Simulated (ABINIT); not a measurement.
# Quasiparticle gap of CaH2O2 (C2) in ABINIT, part 3 of 3

How does a plane-wave GW calculation on CaH2O2 (C2) run from the first input to the gap?

ABINIT 10.8.3; LDA and many-body steps on it, plane waves. Known limits of the many-body steps: not at the basis limit; coarse k mesh.

So far. Step 3 (Bands along the symmetry lines): The gap is 3.933 eV, as in the run before at this level. Step 4 (Empty states on the mesh, 4×4×2 mesh, 53 bands): On this mesh the gap is 3.933 eV.

## Step 5: Screening, 4×4×2 mesh, 49 bands, screening to 106.1 eV

The RPA dielectric matrix is built and inverted for each q.

This step: RPA screening on LDA, plane waves, norm-conserving pseudopotentials.

Input file run.abi:

```
acell 3*1.0 Angstrom
rprim 
  3.158491000000 -1.795717000000 -0.000000000000
  3.158491000000 1.795717000000 -0.000000000000
  -0.632559000000 -0.000000000000 4.971124000000
ntypat 3
znucl 20 1 8
natom 5
typat 1 2 2 3 3
xred 
  0.945035000000 0.054965000000 0.000000000000
  0.146910000000 0.430865000000 0.583473000000
  0.569135000000 0.853090000000 0.416527000000
  0.254064000000 0.361237000000 0.769702000000
  0.638763000000 0.745936000000 0.230298000000
pp_dirpath "pseudos"
pseudos "Ca.upf, H.upf, O.upf"
ecut 36
ngkpt 4 4 2
nshiftk 1
shiftk 0 0 0
kptopt 1
chksymbreak 0
istwfk *1
occopt 1
irdwfk 1
optdriver 3
nband 49
ecuteps 3.9
inclvkb 2
awtr 1
symchi 1
indata_prefix "in"
outdata_prefix "out"
tmpdata_prefix "tmp"
```

Command:

```sh
$ OMP_NUM_THREADS=1 mpirun -n 4 abinit run.abi > log
```

Numbers of over 12 decimals in the logs are rounded to 6 here.

The log of the run:

```text
.Version 10.8.3 of ABINIT. v10.8.2 released Aug 2026.

 Symmetries : space group C2 (#  5); Bravais mC (1-face-center monocl.)
[... echo of the input left out ...]
== DATASET  1 ==================================================================
-   mpi_nproc: 4, omp_nthreads: 1 (-1 if OMP is not activated)

--- !DatasetInfo
iteration_state: {dtset: 1, }
dimensions: {natom: 5, nkpt: 14, mband: 49, nsppol: 1, nspinor: 1, nspden: 1, mpw: 3966, }
cutoff_energies: {ecut:  36.0, pawecutdg:  -1.0, }
electrons: {nelect:   2.40000000E+01, charge:   0.00000000E+00, occopt:   1.00000000E+00, tsmear:   1.00000000E-02, }

 SCREENING: Calculation of the susceptibility and dielectric matrices

 Based on a program developped by R.W. Godby, V. Olevano, G. Onida, and L. Reining.
 Incorporated in ABINIT by V. Olevano, G.-M. Rignanese, and M. Torrent.
.Using double precision arithmetic ; gwpc =  8

[... cell and pseudopotentials left out ...]
--------------------------------------------------------------------------------

 ==== K-mesh for the wavefunctions ====
 Number of points in the irreducible wedge :    14
[... list of points left out ...]
 Together with  2 symmetry operations and time-reversal symmetry
 yields    32 points in the full Brillouin Zone.

 ==== Q-mesh for the screening function ====
 Number of points in the irreducible wedge :    14
[... list of points left out ...]
 Together with  2 symmetry operations and time-reversal symmetry
 yields    32 points in the full Brillouin Zone.

 setmesh: FFT mesh size selected  =    25x   25x   36
          total number of points  =        22500

 vcoul_init : cutoff-mode = AUXILIARY_FUNCTION
 q-points for optical limit:   1
     1)      0.000010    0.000020    0.000030

- screening: taking advantage of time-reversal symmetry
- Maximum band index for partially occupied states nbvw = 12
- Remaining bands to be divided among processors   nbcw = 37
- Number of bands treated by each node ~9

 Number of electrons calculated from density =   24.0000; Expected =   24.0000
 average of density, n =  0.063069
 r_s =    1.5585
 omega_plasma =   24.2249 [eV]

 calculating chi0 at frequencies [eV] :
  1    0.000000E+00    0.000000E+00
  2    0.000000E+00    2.422489E+01

--------------------------------------------------------------------------------
  q-point number  1        q = ( 0.000000, 0.000000, 0.000000) [r.l.u.]
--------------------------------------------------------------------------------
[... chi0 elements left out ...]
 For q-point:  0.000010 0.000020 0.000030
  dielectric constant =   2.6006
  dielectric constant without local fields =   2.8492

  Average fulfillment of the sum rule on Im[epsilon] for q-point    1 :     44.47  [%]
[... wings left out ...]
  q-point number  2        q = ( 0.250000, 0.000000, 0.000000) [r.l.u.]
--------------------------------------------------------------------------------
[... chi0 elements left out ...]
  Average fulfillment of the sum rule on Im[epsilon] for q-point    2 :     56.95  [%]

 [... 12 further q-points ...]
```

Elapsed: 19 s, on 4 MPI ranks of Arm Neoverse V1, shared host; peak memory 0.82 GiB.

Numbers from this step:

- ε∞ with local fields, on this mesh, along the program's q direction: 2.601
- the same without local fields: 2.849
- plasma frequency: 24.22 eV
- plane waves in the screening matrix: 123

Local fields lower ε∞ by 9 %. On a Γ-centred mesh this coarse the value itself is usually too large, while a short band sum pulls it down.

## Step 6: Self-energy, 4×4×2 mesh, 49 bands, screening to 106.1 eV

The self-energy is evaluated for the states that the input lists, and the levels follow from it, in one-shot runs by the linearised quasiparticle equation.

This step: G0W0 on LDA, plane waves, norm-conserving pseudopotentials.

run.abi, as its differences from that of step 5:

```diff
@@ -26,8 +26,17 @@
 irdwfk 1
-optdriver 3
+optdriver 4
 nband 49
+gwcalctyp 0
+ecutsigx 36
+symsigma 1
+nkptgw 2
+kptgw 
+  0.0000000000 0.0000000000 0.5000000000
+  0.0000000000 0.0000000000 0.0000000000
+bdgw 
+  11 14
+  11 14
 ecuteps 3.9
-inclvkb 2
-awtr 1
-symchi 1
+irdscr 1
+ppmodel 1
 indata_prefix "in"
```

The log of the run:

```text
.Version 10.8.3 of ABINIT. v10.8.2 released Aug 2026.

 Symmetries : space group C2 (#  5); Bravais mC (1-face-center monocl.)
[... echo of the input left out ...]
== DATASET  1 ==================================================================
-   mpi_nproc: 4, omp_nthreads: 1 (-1 if OMP is not activated)

--- !DatasetInfo
iteration_state: {dtset: 1, }
dimensions: {natom: 5, nkpt: 14, mband: 49, nsppol: 1, nspinor: 1, nspden: 1, mpw: 3966, }
cutoff_energies: {ecut:  36.0, pawecutdg:  -1.0, }
electrons: {nelect:   2.40000000E+01, charge:   0.00000000E+00, occopt:   1.00000000E+00, tsmear:   1.00000000E-02, }

 SIGMA: Calculation of the GW corrections

 Based on a program developped by R.W. Godby, V. Olevano, G. Onida, and L. Reining.
 Incorporated in ABINIT by V. Olevano, G.-M. Rignanese, and M. Torrent.
.Using double precision arithmetic ; gwpc =  8

[... cell and pseudopotentials left out ...]
--------------------------------------------------------------------------------

 ==== K-mesh for the wavefunctions ====
 Number of points in the irreducible wedge :    14
[... list of points left out ...]
 Together with  2 symmetry operations and time-reversal symmetry
 yields    32 points in the full Brillouin Zone.

 ==== Q-mesh for screening function ====
 Number of points in the irreducible wedge :    14
[... list of points left out ...]
 Together with  2 symmetry operations and time-reversal symmetry
 yields    32 points in the full Brillouin Zone.

 vcoul_init : cutoff-mode = AUXILIARY_FUNCTION
 q-points for optical limit:   1
     1)      0.000010    0.000020    0.000030
 setmesh: FFT mesh size selected  =    40x   40x   54
          total number of points  =        86400

 Number of electrons calculated from density =   24.0000; Expected =   24.0000
 average of density, n =  0.063069
 r_s =    1.5585
 omega_plasma =   24.2249 [eV]

 === KS Band Gaps ===
  >>>> For spin  1
   Minimum direct gap =   3.9871 [eV], located at k-point      :   0.0000  0.0000  0.0000
   Fundamental gap    =   3.9330 [eV], Top of valence bands at :   0.0000  0.0000  0.5000
                                       Bottom of conduction at :   0.0000  0.0000  0.0000
 SIGMA fundamental parameters:
 PLASMON POLE MODEL  1
 number of plane-waves for SigmaX                 3933
 number of plane-waves for SigmaC and W            123
 number of plane-waves for wavefunctions          3933
 number of bands                                    49
 number of independent spin polarizations            1
 number of spinorial components                      1
 number of k-points in IBZ                          14
 number of q-points in IBZ                          14
 number of symmetry operations                       2
 number of k-points in BZ                           32
 number of q-points in BZ                           32
 number of frequencies for dSigma/dE                 9
 frequency step for dSigma/dE [eV]                0.25
 number of omega for Sigma on real axis              0
 max omega for Sigma on real axis  [eV]           0.00
 zcut for avoiding poles [eV]                     0.10

 EPSILON^-1 parameters (SCR file):
 dimension of the eps^-1 matrix on file            123
 dimension of the eps^-1 matrix used               123
 number of plane-waves for wavefunctions          3933
 number of bands                                    49
 number of q-points in IBZ                          14
 number of frequencies                               2
 number of real frequencies                          1
 number of imag frequencies                          1

 matrix elements of self-energy operator (all in [eV])

 Perturbative Calculation

--- !SelfEnergy_ee
iteration_state: {dtset: 1, }
kpoint     : [   0.000,    0.000,    0.500, ]
spin       : 1
KS_gap     :    5.447
QP_gap     :    8.268
Delta_QP_KS:    2.822
data: !SigmaeeData |
     Band     E0 <VxcDFT>   SigX SigC(E0)      Z dSigC/dE  Sig(E)    E-E0       E
       11   0.087 -18.686 -24.575   4.483   0.796  -0.256 -19.805  -1.119  -1.032
       12   0.431 -19.181 -25.136   4.586   0.796  -0.256 -20.271  -1.090  -0.658
       13   5.878 -11.059  -6.217  -2.814   0.854  -0.171  -9.327   1.732   7.610
       14   7.469 -12.071  -5.541  -3.384   0.858  -0.166  -9.372   2.698  10.167

--- !SelfEnergy_ee
iteration_state: {dtset: 1, }
kpoint     : [   0.000,    0.000,    0.000, ]
spin       : 1
KS_gap     :    3.987
QP_gap     :    6.573
Delta_QP_KS:    2.585
data: !SigmaeeData |
     Band     E0 <VxcDFT>   SigX SigC(E0)      Z dSigC/dE  Sig(E)    E-E0       E
       11   0.355 -19.064 -24.992   4.556   0.796  -0.256 -20.157  -1.093  -0.738
       12   0.377 -19.154 -24.955   4.486   0.797  -0.255 -20.202  -1.048  -0.670
       13   4.364 -10.110  -5.481  -2.846   0.862  -0.159  -8.572   1.538   5.902
       14   7.913 -14.283  -7.085  -3.468   0.849  -0.177 -11.115   3.168  11.081

== END DATASET(S) ==============================================================
================================================================================

 -outvars: echo values of variables after computation  --------
           etotal      0.0000000000E+00
            nband          49
             nkpt          14
          spgroup           5
 [... the other variables as echoed above ...]

 Calculation completed.
```

Wall time 4.5 s (4 MPI ranks); peak memory 0.59 GiB.

This step gave:

| Quantity | Value |
| --- | --- |
| G0W0 gap on the points computed | 6.560 eV |
| starting gap on the mesh | 3.933 eV |
| k of the valence top | 0, 0, 0.5 |
| k of the conduction bottom | 0, 0, 0 |
| Z at the valence top | 0.796 |
| Z at the conduction bottom | 0.862 |
| least direct G0W0 gap on the computed points | 6.572 eV |

The gap on the mesh goes from 3.93 eV to 6.56 eV, a correction of +2.63 eV.

Limits: finite bands, cutoff and mesh; coarse k mesh. v1 is the top filled band, c1 the lowest empty one. Levels before and after the correction, in eV, zero at the valence-band top of each column:

```csv
,conduction bottom,valence top
Kohn-Sham,3.93,0.00
G0W0,6.56,0.00
```

```csv
,level,energy (eV)
Kohn-Sham,(0 0 0.5) v2,-0.344
Kohn-Sham,(0 0 0.5) v1,0.000
Kohn-Sham,(0 0 0.5) c1,5.447
Kohn-Sham,(0 0 0.5) c2,7.037
Kohn-Sham,Γ v2,-0.076
Kohn-Sham,Γ v1,-0.054
Kohn-Sham,Γ c1,3.933
Kohn-Sham,Γ c2,7.482
G0W0,(0 0 0.5) v2,-0.374
G0W0,(0 0 0.5) v1,0.000
G0W0,(0 0 0.5) c1,8.268
G0W0,(0 0 0.5) c2,10.825
G0W0,Γ v2,-0.080
G0W0,Γ v1,-0.012
G0W0,Γ c1,6.560
G0W0,Γ c2,11.739
```

## Step 7: Where the time went

Times are wall times on 4 MPI ranks of Arm Neoverse V1, shared host, good to a factor of about two.

```csv
step,time,share,memory (GiB)
ground state,38 s,33 %,0.35
bands along the symmetry lines,34 s,29 %,0.34
empty states on the mesh,19 s,17 %,0.31
screening,19 s,17 %,0.82
self-energy,4.5 s,4 %,0.59
```

## Step 8: What came out

| Item | Value |
| --- | --- |
| LDA gap | 3.93 eV, indirect |
| G0W0 gap on the mesh | 6.56 eV |
| GW settings | 4×4×2 mesh, 49 bands, screening to 106.1 eV, Godby-Needs plasmon pole |
| known limits | not at the basis limit; coarse k mesh |

**Reading.** G0W0 moves the gap on the mesh from 3.93 eV to 6.56 eV (+2.63 eV), with Z of 0.80 and 0.86 at the edges. Local fields lower the RPA ε∞ on this mesh from 2.85 to 2.60; a Γ-centred mesh this coarse tends to raise both, most where the direct gap is narrow, while a short band sum lowers them. Only 2 of the mesh's irreducible points were corrected, so a valley elsewhere could overtake. Bands and cutoff are finite, so the gap is not at the basis limit. The miss can reach some tenths of an eV and take either sign; the mesh is an error of its own. In the G0W0 run levels were corrected at 2 k points alone, so a gap called «on the mesh» is the least over those, and an edge elsewhere would be missed. The 4×4×2 mesh is coarse for this cell, which bears on the long-range parts of exchange and screening.

[Paths, hosts, dates, memory and timing lines, banners, echoed tables and standing remarks are left out of the program output.]

[Logs are printed without paths, hosts, clocks, repeated set-up lines and the standing remarks that a program may print on its own settings, such as how far it seeks lower states.]

[Runs of the session that timed out or met a known fault of the program may be left out.]

[Hosts, paths, dates, database ids (printed as entryN), source tags and the programs' standing remarks are cut or masked in the printed files.]

[G0W0 gaps are taken among the corrected bands and points alone; a level outside them can change the order at an edge.]

[Where the unnamed code stands beside ABINIT at settings called matched, ABINIT's density can come from a denser mesh and the files from another edition; pairs whose starting gaps differed by over 0.03 eV were left out, so agreement reads better than it is.]
